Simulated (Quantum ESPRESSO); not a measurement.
# Bands by layer and vacuum level of the (110) face of CsCl-type AlCo (8-atom slab), part 2 of 4

How far below the vacuum do the levels of the (110) face of CsCl-type AlCo (8-atom slab) lie, and where along the normal do they sit?

Quantum ESPRESSO 7.5; DFT, PBEsol, plane waves, ultrasoft GBRV pseudopotentials, scalar-relativistic.

So far: Starting point; Relaxing the atoms.

## 3. Self-consistent run

The self-consistent run comes first.

scf.in reads:

```
&control
  calculation = 'scf'
  prefix = 'pes'
  outdir = './tmp'
  pseudo_dir = './pp'
  tprnfor = .true.
/
&system
  ibrav = 0
  nat = 8
  ntyp = 2
  ecutwfc = 40.0
  ecutrho = 200.0
  occupations = 'smearing'
  nbnd = 50
  smearing = 'fd'
  degauss = 0.00367
  nspin = 2
  starting_magnetization(2) = 0.118
/
&electrons
  conv_thr = 4.8e-08
  mixing_beta = 0.3
  electron_maxstep = 120
  mixing_mode = 'local-TF'
/
ATOMIC_SPECIES
Al 26.9815 al_pbesol_v1.uspp.F.UPF
Co 58.9332 co_pbesol_v1.2.uspp.F.UPF
CELL_PARAMETERS angstrom
 2.819403250 0.000000000 0.000000000
 0.000000000 3.987239550 0.000000000
 0.000000000 0.000000000 21.980857160
ATOMIC_POSITIONS crystal
Al 1.000000000 0.000000000 0.641011410
Co 0.500000000 0.500000000 0.632334250
Al 1.000000000 0.500000000 0.545348980
Co 0.500000000 0.000000000 0.545348980
Al 1.000000000 0.000000000 0.454651020
Co 0.500000000 0.500000000 0.454651020
Al 1.000000000 0.500000000 0.358988590
Co 0.500000000 0.000000000 0.367665750
K_POINTS automatic
14 10 1 0 0 0
```

Run with:

```
> OMP_NUM_THREADS=1 mpirun -n 4 pw.x -nk 4 -in scf.in > scf.out
```

Output:

```text
[banner, memory and clock lines left out]
Program PWSCF v.7.5 starts

          URL

     Message from routine setup:
     using ibrav=0 with symmetry is DISCOURAGED, use correct ibrav instead

     G-vector sticks info

     bravais-lattice index     =            0
     lattice parameter (alat)  =       5.3279  a.u.
     unit-cell volume          =    1667.5188 (a.u.)^3
     number of atoms/cell      =            8
     number of atomic types    =            2
     number of electrons       =        80.00
     number of Kohn-Sham states=           50
     kinetic-energy cutoff     =      40.0000  Ry
     charge density cutoff     =     200.0000  Ry
     scf convergence threshold =      4.8E-08
     mixing beta               =       0.3000
     number of iterations used =            8  local-TF  mixing
     Exchange-correlation= SLA  PW   PSX  PSC
                           (   1   4  10   8   0   0   0)

     celldm(1)=   5.327900  celldm(2)=   0.000000  celldm(3)=   0.000000
     celldm(4)=   0.000000  celldm(5)=   0.000000  celldm(6)=   0.000000

     crystal axes: (cart. coord. in units of alat)
               a(1) = (   1.000000   0.000000   0.000000 )
               a(2) = (   0.000000   1.414214   0.000000 )
               a(3) = (   0.000000   0.000000   7.796280 )

     reciprocal axes: (cart. coord. in units 2 pi/alat)
               b(1) = (  1.000000  0.000000  0.000000 )
               b(2) = (  0.000000  0.707107  0.000000 )
               b(3) = (  0.000000  0.000000  0.128266 )

     PseudoPot. # 1 for Al read from file:
     ./pp/al_pbesol_v1.uspp.F.UPF
     Pseudo is Ultrasoft + core correction, Zval =  3.0
     Generated by new atomic code, or converted to UPF format
     Using radial grid of  893 points,  3 beta functions with:
                l(1) =   0
                l(2) =   1
                l(3) =   2
     Q(r) pseudized with  8 coefficients,  rinner =    0.900   0.900   0.900
                                                       0.900   0.900

     PseudoPot. # 2 for Co read from file:
     ./pp/co_pbesol_v1.2.uspp.F.UPF
     Pseudo is Ultrasoft + core correction, Zval = 17.0
     Generated by new atomic code, or converted to UPF format
     Using radial grid of  863 points,  6 beta functions with:
                l(1) =   0
                l(2) =   0
                l(3) =   1
                l(4) =   1
                l(5) =   2
                l(6) =   2
     Q(r) pseudized with  8 coefficients,  rinner =    1.200   1.200   1.200
                                                       1.200   1.200

     atomic species   valence    mass     pseudopotential
     Al                3.00    26.98150     Al( 1.00)
     Co               17.00    58.93320     Co( 1.00)

     Starting magnetic structure
     atomic species   magnetization
     Al              0.000
     Co              0.118

      8 Sym. Ops., with inversion, found ( 4 have fractional translation)

   Cartesian axes

     site n.     atom                  positions (alat units)
         1        Al     tau(   1) = (   1.0000000   0.0000000   4.9975044  )
         2        Co     tau(   2) = (   0.5000000   0.7071070   4.9298549  )
         3        Al     tau(   3) = (   1.0000000   0.7071070   4.2516933  )
         4        Co     tau(   4) = (   0.5000000   0.0000000   4.2516933  )
         5        Al     tau(   5) = (   1.0000000   0.0000000   3.5445867  )
         6        Co     tau(   6) = (   0.5000000   0.7071070   3.5445867  )
         7        Al     tau(   7) = (   1.0000000   0.7071070   2.7987756  )
         8        Co     tau(   8) = (   0.5000000   0.0000000   2.8664251  )

     number of k points=    48  Fermi-Dirac smearing, width (Ry)=  0.0037
                       cart. coord. in units 2pi/alat
        k(    1) = (   0.0000000   0.0000000   0.0000000), wk =   0.0071429
        k(    2) = (   0.0000000   0.0707107   0.0000000), wk =   0.0142857
        k(    3) = (   0.0000000   0.1414213   0.0000000), wk =   0.0142857
        k(    4) = (   0.0000000   0.2121320   0.0000000), wk =   0.0142857
        k(    5) = (   0.0000000   0.2828426   0.0000000), wk =   0.0142857
        k(    6) = (   0.0000000  -0.3535533   0.0000000), wk =   0.0071429
        k(    7) = (   0.0714286   0.0000000   0.0000000), wk =   0.0142857
        k(    8) = (   0.0714286   0.0707107   0.0000000), wk =   0.0285714
        k(    9) = (   0.0714286   0.1414213   0.0000000), wk =   0.0285714
        k(   10) = (   0.0714286   0.2121320   0.0000000), wk =   0.0285714
        k(   11) = (   0.0714286   0.2828426   0.0000000), wk =   0.0285714
        k(   12) = (   0.0714286  -0.3535533   0.0000000), wk =   0.0142857
        k(   13) = (   0.1428571   0.0000000   0.0000000), wk =   0.0142857
        k(   14) = (   0.1428571   0.0707107   0.0000000), wk =   0.0285714
        k(   15) = (   0.1428571   0.1414213   0.0000000), wk =   0.0285714
        k(   16) = (   0.1428571   0.2121320   0.0000000), wk =   0.0285714
[...]
k(   41) = (   0.4285714   0.2828426   0.0000000), wk =   0.0285714
        k(   42) = (   0.4285714  -0.3535533   0.0000000), wk =   0.0142857
        k(   43) = (  -0.5000000   0.0000000   0.0000000), wk =   0.0071429
        k(   44) = (  -0.5000000   0.0707107   0.0000000), wk =   0.0142857
        k(   45) = (  -0.5000000   0.1414213   0.0000000), wk =   0.0142857
        k(   46) = (  -0.5000000   0.2121320   0.0000000), wk =   0.0142857
        k(   47) = (  -0.5000000   0.2828426   0.0000000), wk =   0.0142857
        k(   48) = (  -0.5000000  -0.3535533   0.0000000), wk =   0.0071429

     Dense  grid:    79421 G-vectors     FFT dimensions: (  24,  36, 192)

     Smooth grid:    57161 G-vectors     FFT dimensions: (  24,  32, 180)

     Check: negative core charge=   -0.000014
     Generating pointlists ...
     new r_m :   0.3476 (alat units)  1.8517 (a.u.) for type    1
     new r_m :   0.3476 (alat units)  1.8517 (a.u.) for type    2

     Initial potential from superposition of free atoms

     starting charge      75.9906, renormalised to      80.0000

     negative rho (up, down):  9.397E-05 9.026E-05
     Starting wfcs are   68 randomized atomic wfcs

     per-process dynamical memory:   212.2 Mb

     Self-consistent Calculation

     iteration #  1     ecut=    40.00 Ry     beta= 0.30
     Davidson diagonalization with overlap
     ethr =  1.00E-02,  avg # of iterations =  6.9

     negative rho (up, down):  1.054E-02 5.487E-03

     total energy              =   -1215.13864665 Ry
[...]
1.3163   1.3394   1.3683   1.6310   1.6944   1.7008   1.7209   1.7244
     1.8055   1.8155   3.3128   5.1430   5.5820   6.1878   6.2169   6.2899
     7.0319   7.1898

          k = 0.0000 0.0707 0.0000 (  7151 PWs)   bands (ev):

   -91.9762 -91.9727 -91.7299 -91.7299 -55.4558 -55.4399 -55.4312 -55.4159
   -55.4153 -55.4120 -55.2803 -55.2803 -55.1539 -55.1538 -55.1090 -55.1090
    -8.1670  -6.7117  -4.8049  -3.1478  -1.4435  -1.0734  -0.5715  -0.3969
    -0.1744  -0.1078   0.1255   0.5817   0.7101   0.8680   1.0334   1.0673
     1.3226   1.3262   1.3721   1.6456   1.6584   1.6749   1.7602   1.7643
     1.7734   1.8141   3.0842   4.5045   5.9101   6.3118   6.4326   6.4667
     7.0225   7.2764

          k = 0.0000 0.1414 0.0000 (  7163 PWs)   bands (ev):

   -91.9759 -91.9730 -91.7299 -91.7299 -55.4556 -55.4436 -55.4277 -55.4158
   -55.4156 -55.4123 -55.2803 -55.2803 -55.1540 -55.1539 -55.1089 -55.1089
    -7.8792  -6.4311  -4.5453  -3.3248  -2.0270  -1.7961  -0.8342  -0.3805
    -0.1055   0.0190   0.3076   0.4699   0.6646   0.8782   0.9869   1.0107
[...]
7.5107   7.5312

          k = 0.0000 0.2121 0.0000 (  7135 PWs)   bands (ev):

[...]
7.9361   8.1386

          k = 0.0000 0.2828 0.0000 (  7143 PWs)   bands (ev):

[...]
8.1528   8.6912

          k = 0.0000-0.3536 0.0000 (  7116 PWs)   bands (ev):

[...]
8.5534   8.5534

          k = 0.0714 0.0000 0.0000 (  7137 PWs)   bands (ev):

[...]
7.0822   7.2831

          k = 0.0714 0.0707 0.0000 (  7163 PWs)   bands (ev):

[...]
7.0910   7.3695

          k = 0.0714 0.1414 0.0000 (  7154 PWs)   bands (ev):

[...]
7.5800   7.6231

          k = 0.0714 0.2121 0.0000 (  7141 PWs)   bands (ev):

[...]
8.0240   8.2240

          k = 0.0714 0.2828 0.0000 (  7138 PWs)   bands (ev):

[...]
8.2116   8.7768

          k = 0.0714-0.3536 0.0000 (  7118 PWs)   bands (ev):

[...]
8.6450   8.6450

          k = 0.1429 0.0000 0.0000 (  7151 PWs)   bands (ev):

[...]
6.7845   7.0996

          k = 0.1429 0.0707 0.0000 (  7162 PWs)   bands (ev):

[...]
7.2110   7.3257

          k = 0.1429 0.1414 0.0000 (  7154 PWs)   bands (ev):

[...]
k = 0.1429 0.2121 0.0000 (  7154 PWs)   bands (ev):

[...]
k = 0.1429 0.2828 0.0000 (  7122 PWs)   bands (ev):

[...]
k = 0.1429-0.3536 0.0000 (  7114 PWs)   bands (ev):

[...]
k = 0.2143 0.0000 0.0000 (  7157 PWs)   bands (ev):

[...]
k = 0.2143-0.3536 0.0000 (  7088 PWs)   bands (ev):

[...]
k = 0.2857-0.3536 0.0000 (  7102 PWs)   bands (ev):

[...]
k = 0.3571-0.3536 0.0000 (  7088 PWs)   bands (ev):

[...]
k = 0.4286-0.3536 0.0000 (  7124 PWs)   bands (ev):

[...]
k =-0.5000 0.0000 0.0000 (  7134 PWs)   bands (ev):

[...]
k =-0.5000 0.0707 0.0000 (  7106 PWs)   bands (ev):

[...]
k =-0.5000 0.1414 0.0000 (  7092 PWs)   bands (ev):

[...]
k =-0.5000 0.2121 0.0000 (  7090 PWs)   bands (ev):

[...]
k =-0.5000 0.2828 0.0000 (  7098 PWs)   bands (ev):

[...]
k =-0.5000-0.3536 0.0000 (  7144 PWs)   bands (ev):

[...]
------ SPIN DOWN ----------

[...]
k = 0.0000-0.3536 0.0000 (  7116 PWs)   bands (ev):

[...]
k = 0.0714-0.3536 0.0000 (  7118 PWs)   bands (ev):

[...]
k = 0.1429-0.3536 0.0000 (  7114 PWs)   bands (ev):

[...]
k = 0.2143-0.3536 0.0000 (  7088 PWs)   bands (ev):

[...]
k = 0.2857-0.3536 0.0000 (  7102 PWs)   bands (ev):

[...]
k = 0.3571 0.1414 0.0000 (  7101 PWs)   bands (ev):

[...]
k = 0.3571 0.2121 0.0000 (  7103 PWs)   bands (ev):

[...]
k = 0.3571 0.2828 0.0000 (  7077 PWs)   bands (ev):

[...]
k = 0.3571-0.3536 0.0000 (  7088 PWs)   bands (ev):

[...]
k = 0.4286 0.0000 0.0000 (  7118 PWs)   bands (ev):

[...]
k = 0.4286 0.0707 0.0000 (  7105 PWs)   bands (ev):

[...]
k = 0.4286 0.1414 0.0000 (  7100 PWs)   bands (ev):

[...]
k = 0.4286 0.2121 0.0000 (  7091 PWs)   bands (ev):

[...]
k = 0.4286 0.2828 0.0000 (  7106 PWs)   bands (ev):

[...]
6.6486   6.8503

          k = 0.4286-0.3536 0.0000 (  7124 PWs)   bands (ev):

[...]
6.5997   6.5997

          k =-0.5000 0.0000 0.0000 (  7134 PWs)   bands (ev):

[...]
7.5678   8.3093

          k =-0.5000 0.0707 0.0000 (  7106 PWs)   bands (ev):

[...]
6.9190   7.9639

          k =-0.5000 0.1414 0.0000 (  7092 PWs)   bands (ev):

[...]
6.3238   7.5951

          k =-0.5000 0.2121 0.0000 (  7090 PWs)   bands (ev):

[...]
6.5521   7.0554

          k =-0.5000 0.2828 0.0000 (  7098 PWs)   bands (ev):

[...]
1.2051   1.2817   1.3474   1.4043   1.6089   1.7473   1.7799   2.2714
     2.3405   2.5308   2.7533   2.8212   5.1624   5.2434   5.2912   5.7901
     6.2754   7.0275

          k =-0.5000-0.3536 0.0000 (  7144 PWs)   bands (ev):

   -91.9705 -91.9705 -91.7279 -91.7279 -55.4615 -55.4615 -55.4473 -55.4473
   -55.4151 -55.4151 -55.3287 -55.3287 -55.1508 -55.1508 -55.1061 -55.1061
    -2.9845  -2.9845  -2.2719  -2.2719  -1.7334  -1.7334  -0.5622  -0.5622
    -0.2814  -0.2814   0.2690   0.2690   0.7207   0.7207   0.8999   0.8999
     1.3116   1.3116   1.3807   1.3807   1.3885   1.3885   1.9173   1.9173
     2.3857   2.3857   2.7659   2.7659   5.1420   5.1420   5.3384   5.3384
     6.9606   6.9606

     the Fermi energy is     2.1530 ev

!    total energy              =   -1219.84614454 Ry
     estimated scf accuracy    <       0.00000002 Ry
     smearing contrib. (-TS)   =      -0.00307640 Ry
     internal energy E=F+TS    =   -1219.84306813 Ry

     The total energy is F=E-TS. E is the sum of the following terms:
     one-electron contribution =   -6705.37018596 Ry
     hartree contribution      =    3361.15143729 Ry
     xc contribution           =    -146.76058020 Ry
     ewald contribution        =    2271.13626074 Ry

     total magnetization       =    -0.00 Bohr mag/cell
     absolute magnetization    =     0.00 Bohr mag/cell

     convergence has been achieved in  26 iterations

     negative rho (up, down):  1.111E-04 1.111E-04

     Forces acting on atoms (cartesian axes, Ry/au):

     atom    1 type  1   force =     0.00000000    0.00000000    0.00011834
     atom    2 type  2   force =     0.00000000    0.00000000    0.00103081
     atom    3 type  1   force =     0.00000000    0.00000000   -0.00316005
     atom    4 type  2   force =     0.00000000    0.00000000   -0.00215847
     atom    5 type  1   force =     0.00000000    0.00000000    0.00316005
     atom    6 type  2   force =     0.00000000    0.00000000    0.00215847
     atom    7 type  1   force =     0.00000000    0.00000000   -0.00011834
     atom    8 type  2   force =     0.00000000    0.00000000   -0.00103081

     Total force =     0.005607     Total SCF correction =     0.000349

     XML data file, charge density, pseudopotentials, collected wavefunctions

                                        0.00s GPU  (    2728 calls)
```

Elapsed: 7.4 min, on 4 MPI ranks of Arm Neoverse V1, shared host.

This step gave:

```yaml
free_energy: -16596.8523 eV
fermi_energy: 2.153 eV
site_moments: 0, -0.001, 0, 1.00e-4, 0, 1.00e-4, 0, -0.001 μB
```

## 4. Planar potential and vacuum level

pp.x writes the bare plus Hartree potential and average.x takes its planar mean, whose flat part in the vacuum is the vacuum level.

pp.in reads:

```
&inputpp
  prefix = 'pes'
  outdir = './tmp'
  filplot = 'v.dat'
  plot_num = 11
/
```

average.in reads:

```
1
v.dat
1.0
400
3
3.779
```

Run with:

```
> OMP_NUM_THREADS=1 pp.x -in pp.in > pp.out
> OMP_NUM_THREADS=1 average.x < average.in > average.out
```

Output:

```text
[banner, memory and clock lines left out]
Program POST-PROC v.7.5 starts

          URL

     ./tmp/pes.save/

     IMPORTANT: XC functional enforced from input :
     Exchange-correlation= PBESOL
                           (   1   4  10   8   0   0   0)
     Any further DFT definition will be discarded
     Please, verify this is what you really want

     G-vector sticks info

     Check: negative core charge=   -0.000014

     negative rho (up, down):  1.111E-04 1.111E-04

     Calling punch_plot, plot_num =  11
     Writing data to file  v.dat
     Message from routine chdens:
     namelist plot not found or invalid, exiting
```

Run time: 2 s. Hardware: 1 MPI rank.

Numbers from this step:

```
work function, upper face : 4.962 eV
work function, lower face : 4.962 eV
```

From the Fermi level. The planar mean, electrostatic potential by z:

```tsv
z (Å)	planar mean, electrostatic potential (eV)
0.0	4.96
0.5	4.96
1.0	4.96
1.5	4.96
2.0	4.96
2.5	4.96
3.0	4.96
3.5	4.96
4.0	4.96
4.5	4.95
5.0	4.93
5.5	4.85
6.0	4.58
6.5	3.61
7.0	0.424
7.5	-8.82
8.0	-20.3
8.5	-9.70
9.0	-1.57
9.5	-9.48
10.0	-21.0
10.5	-9.19
11.0	-1.82
11.5	-9.79
12.0	-21.0
12.5	-8.90
13.0	-1.58
13.5	-10.3
14.0	-20.2
14.5	-8.28
15.0	0.631
15.5	3.67
16.0	4.60
16.5	4.86
17.0	4.93
17.5	4.95
18.0	4.96
18.5	4.96
19.0	4.96
19.5	4.96
20.0	4.96
20.5	4.96
21.0	4.96
21.5	4.96
```

[end of part 2 of 4]

[Logs are printed without paths, hosts, clocks, repeated set-up lines and the standing remarks that a program may print on its own settings, such as how far it seeks lower states.]

[Hosts, paths, dates, database ids (printed as entryN), source tags and the programs' standing remarks are cut or masked in the printed files.]

[Maps of the electrostatic potential energy from the unnamed code leave out the sawtooth potential of an applied field or a dipole correction, so their vacuum need not be flat; work functions include it.]
